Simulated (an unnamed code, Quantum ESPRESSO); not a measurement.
# NaCl (Pm-3m): third-order response, part 3 of 3

Wanted: vibrational spectra of NaCl (Pm-3m) from linear and non-linear response.

Quantum ESPRESSO 8.0 development, patched; DFT LDA, scalar-relativistic, plane waves, PseudoDojo norm-conserving pseudopotentials.

So far, highest optical zone-centre mode (no LO-TO term) (cm⁻¹): step 6 (modes with the sum rule) 113; step 7 (without ASR) 114. The relaxed cell has a = 3.370 Å (conventional setting).

### 8. Sum rules set otherwise (asr crystal)

The rule can be imposed in more than one way; the choices should agree where the raw error is small.

File dynmat.in:

```
&input
   fildyn = 'g.dyn'
   asr = 'crystal'
   fileig = 'dynmat.eig'
   lperm = .true.
/
```

Started as:

```
> dynmat.x -in dynmat.in > dynmat.out
```

The log of the run:

```text
[banner, memory and clock lines left out]
Program DYNMAT v.8.0dev

     Reading Dynamical Matrix from file g.dyn
     ...Force constants read
     ...epsilon and Z* read
     ...Raman cross sections read
     Acoustic Sum Rule: || Z*(ASR) - Z*(orig)|| =    1.616334E-03
     Acoustic Sum Rule: ||dyn(ASR) - dyn(orig)||=    9.716836E-04
     A direction for q was not specified:TO-LO splitting will be absent

     Polarizability (A^3 units)
     multiply by 0.612158 for Clausius-Mossotti correction (not under assume_isolated = 'mt')
         5.786313    0.000000    0.000000
         0.000000    5.786313    0.000000
         0.000000    0.000000    5.786313

     IR activities are in (D/A)^2/amu units

# mode   [cm-1]    [THz]      IR
    1     -0.00   -0.0000    0.0000
    2     -0.00   -0.0000    0.0000
    3      0.00    0.0000    0.0000
    4    113.92    3.4153    2.2647
    5    113.92    3.4153    2.2647
    6    113.92    3.4153    2.2647

Electronic dielectric permittivity tensor (relative, adimensional)
         2.900692    0.000000    0.000000
         0.000000    2.900692    0.000000
         0.000000    0.000000    2.900692

 ... with zone-center polar mode contributions
        12.629079   -0.000000    0.000000
        -0.000000   12.629079   -0.000000
         0.000000   -0.000000   12.629079
```

This step gave:

```
highest optical zone-centre mode (no LO-TO term) : 113.9 cm⁻¹
lowest optical zone-centre mode                  : 113.9 cm⁻¹
mean static dielectric constant                  : 12.63
```

Zone-centre frequencies as printed; negative means imaginary. Modes:

| mode | frequency (cm⁻¹) |
| --- | --- |
| 1 | 0 |
| 2 | 0 |
| 3 | 0 |
| 4 | 113.9 |
| 5 | 113.9 |
| 6 | 113.9 |

Against the first rule no mode moves by more than 0.7 cm⁻¹.

### 9. The LO-TO splitting (1 0 0)

A longitudinal polar mode sets up a macroscopic field that stiffens it; the term hangs on the direction from which q goes to zero.

File dynmat.in:

```
&input
   fildyn = 'g.dyn'
   asr = 'simple'
   fileig = 'dynmat.eig'
   q(1) = 1.0
   q(2) = 0.0
   q(3) = 0.0
/
```

Started as:

```
> dynmat.x -in dynmat.in > dynmat.out
```

The log of the run:

```text
[banner, memory and clock lines left out]
Program DYNMAT v.8.0dev

     Reading Dynamical Matrix from file g.dyn
     ...Force constants read
     ...epsilon and Z* read
     ...Raman cross sections read

     Polarizability (A^3 units)
     multiply by 0.612158 for Clausius-Mossotti correction (not under assume_isolated = 'mt')
         5.786313    0.000000    0.000000
         0.000000    5.786313    0.000000
         0.000000    0.000000    5.786313

     IR activities are in (D/A)^2/amu units

# mode   [cm-1]    [THz]      IR
    1     -0.00   -0.0000    0.0000
    2     -0.00   -0.0000    0.0000
    3      0.00    0.0000    0.0000
    4    113.24    3.3950    2.2647
    5    113.24    3.3950    2.2647
    6    237.39    7.1166    2.2647
```

Read from the output:

```yaml
highest_mode_moved_by_the_lo_to_term: 237.4 cm⁻¹
```

Zone-centre frequencies as printed; negative means imaginary. Modes:

| mode | frequency (cm⁻¹) |
| --- | --- |
| 1 | 0 |
| 2 | 0 |
| 3 | 0 |
| 4 | 113.2 |
| 5 | 113.2 |
| 6 | 237.4 |

The field moves one mode, from 113 to 237 cm⁻¹; the others stay.

### 10. Cross-check with the unnamed code

A second program on the same cell, potentials, cutoff and meshes tests the implementation of the phonon response, not its convergence. Its field response is summed in its own way. Its k mesh is centred on Γ.

This step: DFT LDA, scalar-relativistic, plane waves, PseudoDojo norm-conserving pseudopotentials (unnamed code).

File input.yaml:

```yaml
crystal:
  lattice:
    - [3.3695096422, 0.0, 0.0]
    - [0.0, 3.3695096422, 0.0]
    - [0.0, 0.0, 3.3695096422]
  atoms:
    - { symbol: Na, position: [0.0, 0.0, 0.0] }
    - { symbol: Cl, position: [0.5, 0.5, 0.5] }
kpoints:
  mp_grid: { grid: [8, 8, 8] }
hamiltonian:
  xc: lda
  pseudopotentials: { kind: nc, accuracy: standard }
scf:
  occupations: { method: fixed }
output:
  eigenvalues: true
basis:
  ecutwfc: 1197.301
phonons:
  method: dfpt
  dielectric: true
  rigid_motions: translations
  raman: true
```

Started as:

```
> dft run input.yaml --threads 2 --pin off --max-ram 4096MiB --backend cpu --events-out ev --progress --plain --runs-dir out
```

The log of the run:

```text
Engine: dft, x86_64-unknown-linux-gnu
Pseudopotentials: kind: nc
Pseudopotential: Na, nc, valence charge 9, recommended cutoff 1197.300995 eV (normal), Na.nc.paw (PseudoDojo's, or run here from an input of PseudoDojo's; its table is named by hamiltonian.pseudopotentials.accuracy)
Pseudopotential: Cl, nc, valence charge 7, recommended cutoff 761.918815 eV (normal), Cl.nc.paw (PseudoDojo's, or run here from an input of PseudoDojo's; its table is named by hamiltonian.pseudopotentials.accuracy)
Functional definition: SPW92
  exchange = slater_x
  correlation = pw_c
Crystal: 2 atoms, lattice volume = 38.256 Å³
Basis set: ecut = 1197.301 eV, 3695 PW (Γ), exchange–correlation on 80×80×80 points (8 copies of the dense FFT grid, shifted against one another)
Bands: 12, of which v1, the nominal top of the filled ones, is band 8 counted from 1 (7 counted from 0)
Symmetry: 48 space group operations
k-points: 75 of 512 (irreducible under 8 space group operations, time reversal used)
Non-local potential: Na, projectors of the file, l = 0: 2, l = 1: 2
Non-local potential: Cl, projectors of the file, l = 0: 2, l = 1: 2, l = 2: 2
Initial density: superposition of atomic densities (chi_scale 0.1, normalization cell, long waves kept (reshape's long-wave potential 0.00 eV rms))
Initial wavefunctions: pseudopotential atomic-orbital guess
Functional: x = slater, c = lda
SCF iter   1: F=—  HF=-1692.035983 eV  |F-HF|=—  |Δ(HF+E_count)|=         —  Δρ=9.23e-2  dr2=2.28e0  ethr=3.10e-3  ⟨swp⟩=5.0  Hψ=4890  notcnv=0  defer=104
preconditioner: auto → none  [insulator: Δε(μ)=2.705 eV  Ē_g=12.814 eV  n_scr=6 (ndim 8)  ℏωp=17.0 eV  f_vac=0.000  ε∞_Penn≈2.8]
SCF iter   2: F=—  HF=-1690.929909 eV  |F-HF|=—  |Δ(HF+E_count)|=    1.11e0  Δρ=1.83e-2  dr2=1.01e-1  ethr=3.10e-3  ⟨swp⟩=3.0  Hψ=2574  notcnv=0  defer=105
SCF iter   3: F=—  HF=-1690.890681 eV  |F-HF|=—  |Δ(HF+E_count)|=   3.92e-2  Δρ=8.70e-3  dr2=1.11e-2  ethr=6.31e-4  ⟨swp⟩=3.0  Hψ=1595  notcnv=0  defer=139
SCF iter   4: F=—  HF=-1690.887094 eV  |F-HF|=—  |Δ(HF+E_count)|=   3.59e-3  Δρ=2.16e-3  dr2=7.58e-4  ethr=6.96e-5  ⟨swp⟩=2.3  Hψ=1092  notcnv=0  defer=139
SCF iter   5: F=—  HF=-1690.887036 eV  |F-HF|=—  |Δ(HF+E_count)|=   5.80e-5  Δρ=1.84e-4  dr2=7.94e-6  ethr=4.74e-6  ⟨swp⟩=2.7  Hψ=1475  notcnv=0  defer=139
SCF iter   6: F=—  HF=-1690.887034 eV  |F-HF|=—  |Δ(HF+E_count)|=   1.75e-6  Δρ=4.79e-5  dr2=5.46e-7  ethr=4.96e-8  ⟨swp⟩=2.5  Hψ=1465  notcnv=0  defer=95
SCF iter   7: F=—  HF=-1690.887037 eV  |F-HF|=—  |Δ(HF+E_count)|=   2.89e-6  Δρ=5.86e-6  dr2=7.61e-9  ethr=3.41e-9  ⟨swp⟩=2.6  Hψ=1446  notcnv=0  defer=35
SCF iter   8: F=-1690.887037 eV  HF=-1690.887037 eV  |F-HF|=1.23e-11  |Δ(HF+E_count)|=   2.55e-9  Δρ=1.67e-7  dr2=1.63e-11  ethr=1.00e-12  ⟨swp⟩=9.0  Hψ=7476  notcnv=0
SCF 1 converged in 8 iterations: F = -1690.887037 eV  dr2 = 1.63e-11
DFPT response loops at Γ: preconditioner auto → none (the input reference at scf.mixing.eps_inf says where Resta's filter doesn't serve); β = 0.50; Broyden in place of MSR1
── the response to a field inside a basis, on 10×10×10 k-points: an SCF that follows is theirs, and a resumed run solves both again ──
Bands: 9, of which v1, the nominal top of the filled ones, is band 8 counted from 1 (7 counted from 0)
k-points: 35 of 1000
Initial density: handed on by an earlier stage of this run
Initial wavefunctions: pseudopotential atomic-orbital guess (no wavefunctions were taken with the density)
Eigensolver: Dense (35 Hₖ)
SCF iter   1: F=—  HF=-1690.885835 eV  |F-HF|=—  |Δ(HF+E_count)|=         —  Δρ=8.36e-5  dr2=1.83e-7  ethr=1.00e-1
preconditioner: auto → none  [insulator: Δε(μ)=4.370 eV  Ē_g=18.513 eV  n_scr=6 (ndim 8)  ℏωp=22.5 eV  f_vac=0.000  ε∞_Penn≈2.5]
SCF iter   2: F=—  HF=-1690.885835 eV  |F-HF|=—  |Δ(HF+E_count)|=   2.84e-7  Δρ=4.17e-5  dr2=4.48e-8  ethr=1.14e-9
SCF iter   3: F=-1690.885835 eV  HF=-1690.885835 eV  |F-HF|=4.14e-11  |Δ(HF+E_count)|=   9.70e-8  Δρ=7.58e-7  dr2=7.35e-11  ethr=2.80e-10
SCF 1 converged in 3 iterations: F = -1690.885835 eV  dr2 = 7.35e-11
DFPT response loops at Γ: mixed as the last ones told, above
DFPT response loops at Γ: mixed as the last ones told, above
SCF converged after 8 iterations
Free energy (F): -1690.887037 eV
Harris-Foulkes:  -1690.887037 eV  (|F-HF|=1.23e-11)
Internal energy: -1690.887037 eV  (E = F + TS)
E sigma→0 (E₀):  -1690.887037 eV
Fermi energy:    3.161093 eV
--- Per-component energies (eV) ---
  E_band       = -216.725274
  E_kinetic    = 908.125668
  E_local      = -1461.252836  (includes V_loc(G=0)·N_el)
  E_nonlocal   = -342.800196
  E_hartree    = 513.479902
  E_xc         = -304.393343
  E_vxc        = -347.757674  (∫ρ·V_xc dr)
  E_ewald      = -1004.046232
  E_smearing   = -0.000000  (= −TS)
  E_closure    = -0.000000  (closes the sum)
  Σ components = -1690.887037   (vs F -1690.887037, Δ=0.00e0)
--- Band table (eV; the first three rows and the last of 75) ---
  k-point 0: bands = [... 4 lower, -10.6169, 2.5480, 2.5480, 2.5480, 7.1669, 11.2388, 11.2388, 18.9438]
  k-point 1: bands = [... 4 lower, -10.5493, 1.9337, 2.5876, 2.5876, 7.6652, 11.4211, 11.6987, 17.5996]
  k-point 2: bands = [... 4 lower, -10.3782, 0.7979, 2.6862, 2.6862, 8.5966, 11.9511, 12.5398, 16.1806]
  k-point 74: bands = [... 4 lower, -9.3815, 0.8792, 0.8792, 0.8792, 9.8817, 9.8817, 9.8817, 15.3858]
--- Phonons (Γ-DFPT): 2 representative perturbations + reference, on 75 of 512 k-points (Σ response iterations 6) ---
  k mesh reduced under 8 symmetry operations, with k and −k counted as one. Each operation leaves every solved perturbation unchanged. A smaller set is not considered because the run solves the response to a homogeneous field
  ASR residual: 4.187e-5 → 0.000e0 eV/Å²; symmetrization residual: 5.158e-6 eV/Å²
  ASR residual per site (eV/Å²): 4.19e-5 2.20e-6
  Γ frequencies (cm⁻¹): 0.00 0.00 0.00 113.48 113.48 113.48
  ε∞ (high-frequency dielectric tensor):
        2.896625     0.000000     0.000000
        0.000000     2.896625     0.000000
        0.000000     0.000000     2.896625
  ε⁰ (static dielectric tensor: ions relaxed, cell fixed):
       12.687919    -0.000000    -0.000000
       -0.000000    12.687919    -0.000000
       -0.000000    -0.000000    12.687919
  ε⁰ − ε∞ (ionic part):
        9.791294    -0.000000    -0.000000
       -0.000000     9.791294    -0.000000
       -0.000000    -0.000000     9.791294
  softest optical mode at Γ: 113.48 cm⁻¹; the repairs (sum rule, projections) moved no ω² at Γ by more than (0.93 cm⁻¹)²
  Born effective charges Z* (e; rows j = field, columns β = displacement):
    site 0:
         1.16922   -0.00000   -0.00000
         0.00000    1.16922   -0.00000
         0.00000    0.00000    1.16922
    site 1:
        -1.16922    0.00000    0.00000
        -0.00000   -1.16922    0.00000
         0.00000    0.00000   -1.16922
  Z* charge neutrality: 4.597e-4 e pre-enforcement
  solved inside a basis spanned on kpoints, on 10×10×10 k-points: ε∞ is read to err by 6.1e-3, Z* by 9.7e-3 e (field_mesh: kpoints solves on kpoints); Z* is corrected for what the basis lacks
  Raman tensors (in the event stream and the table raman_tensors.tsv): an entry may err by 2.0e-4 Å², one of the second-order susceptibility by 1.2e-20 pm/V (basis, points and sum rule); their sum over the sites missed zero by 3.697e-21 Å² ahead of its enforcement
  optical modes at Γ without the LO–TO term, one row a degenerate level:
      ω (cm⁻¹)  modes    IR ((D/Å)²/amu)  static Raman (Å⁴/amu)  depolarisation
        113.48      3             6.7847                 0.0000               —
  optical modes at Γ + LO–TO along q̂ = [1.0000, 0.0000, 0.0000]:
      ω (cm⁻¹)  modes    IR ((D/Å)²/amu)  static Raman (Å⁴/amu)  depolarisation
        113.48      2             4.5231                 0.0000               —
        237.50      1             2.2616                 0.0000               —
  optical modes at Γ + LO–TO along q̂ = [0.0000, 1.0000, 0.0000]:
      ω (cm⁻¹)  modes    IR ((D/Å)²/amu)  static Raman (Å⁴/amu)  depolarisation
        113.48      2             4.5231                 0.0000               —
        237.50      1             2.2616                 0.0000               —
  optical modes at Γ + LO–TO along q̂ = [0.0000, 0.0000, 1.0000]:
      ω (cm⁻¹)  modes    IR ((D/Å)²/amu)  static Raman (Å⁴/amu)  depolarisation
        113.48      2             4.5231                 0.0000               —
        237.50      1             2.2616                 0.0000               —
```

Run time: 62 s. Hardware: 2 threads; peak memory 0.82 GiB.

Numbers from this step:

| Property | Result |
| --- | --- |
| sum-rule residual before enforcement | 4.19e-5 eV/Å² |
| miss of the charge sum rule | 4.60e-4 e |
| estimated error of the dielectric tensor | 0.006075 |
| estimated error of the Born charges | 0.009697 e |
| highest optical zone-centre mode (no LO-TO term) | 113.5 cm⁻¹ |
| lowest optical zone-centre mode | 113.5 cm⁻¹ |
| mean high-frequency dielectric constant | 2.897 |
| largest Born charge in size (third of the trace) | 1.169 e |
| mean static dielectric constant | 12.69 |
| highest mode moved by the LO-TO term | 237.5 cm⁻¹ |

Transverse modes. Lines of the infrared spectrum (strongest = 100):

| position (cm⁻¹) | label | IR intensity ((D/Å)²/amu), degenerate modes summed, relative |
| --- | --- | --- |
| 114 | T1u | 100 |

### 11. The two compared: QE PseudoDojo and the unnamed code, PseudoDojo

Numbers from this step:

* root-mean-square difference: 0.24 cm⁻¹
* largest difference: 0.24 cm⁻¹

Frequencies side by side, by row:

| q (reciprocal lattice) | mode | QE PseudoDojo (cm⁻¹) | unnamed code, PseudoDojo (cm⁻¹) |
| --- | --- | --- | --- |
| 0 0 0 | 1 | 0 | 0 |
| 0 0 0 | 2 | 0 | 0 |
| 0 0 0 | 3 | 0 | 0 |
| 0 0 0 | 4 | 113.2 | 113.5 |
| 0 0 0 | 5 | 113.2 | 113.5 |
| 0 0 0 | 6 | 113.2 | 113.5 |

The two runs side by side. Further quantities:

| quantity | QE PseudoDojo | unnamed code, PseudoDojo |
| --- | --- | --- |
| mean ε∞ | 2.901 | 2.897 |
| largest Born charge in size (e; the first before, the second after the charge sum rule) | 1.171 | 1.169 |
| summed IR intensity ((D/Å)²/amu) | 6.794 | 6.785 |

At the zone centre the largest difference (acoustic modes at Γ apart) is 0.2 % of the highest mode.

### 12. Summary of results

* space group after relaxation: Pm-3m
* volume per atom: 19.1 Å³
* gap on the k-mesh: 4.01 eV
* highest optical zone-centre mode (no LO-TO term): 113.2 cm⁻¹
* highest mode moved by the LO-TO term: 237.4 cm⁻¹
* mean high-frequency dielectric constant: 2.90
* largest Born charge in size (third of the trace): 1.17 e
* mean static dielectric constant: 12.7
* imaginary optical modes at the zone centre (no q mesh in this session): none
* largest difference from the unnamed code, PseudoDojo: 0.24 cm⁻¹

In words: No mode is Raman active in this structure; the strongest infrared line lies at 113 cm⁻¹. At the LDA level the optical modes of NaCl (Pm-3m) at the zone centre (no LO-TO term) lie at 113 cm⁻¹. Along the directions run, the highest mode that the macroscopic field moves lies at 237 cm⁻¹. Lattice motion raises the mean dielectric constant from 2.901 to 12.75. The Born charge of Cl is -1.171 e against a formal charge of -1, somewhat above it. The Lyddane-Sachs-Teller relation holds: (ωLO/ωTO)² is 4.39 and ε₀/ε∞ is 4.39. QE PseudoDojo and the unnamed code, PseudoDojo agree to 0.24 cm⁻¹ (0.2 % of the highest mode compared) on all solved modes but the acoustic ones at Γ, without the LO-TO term. These are harmonic frequencies at zero temperature: anharmonic shifts and linewidths and thermal expansion are left out. The build is a development version in which the Raman tensors of release 7.5 are mended; dynmat.x leaves out the electro-optic term of LO lines. The structure comes from a database and need not be the phase that is stable at ambient conditions.

[Host names and launcher messages were left out of these logs when they were recorded.]

[Logs are printed without paths, hosts, clocks, repeated set-up lines and the standing remarks that a program may print on its own settings, such as how far it seeks lower states.]

[Hosts, paths, dates, database ids (printed as entryN), source tags and the programs' standing remarks are cut or masked in the printed files.]
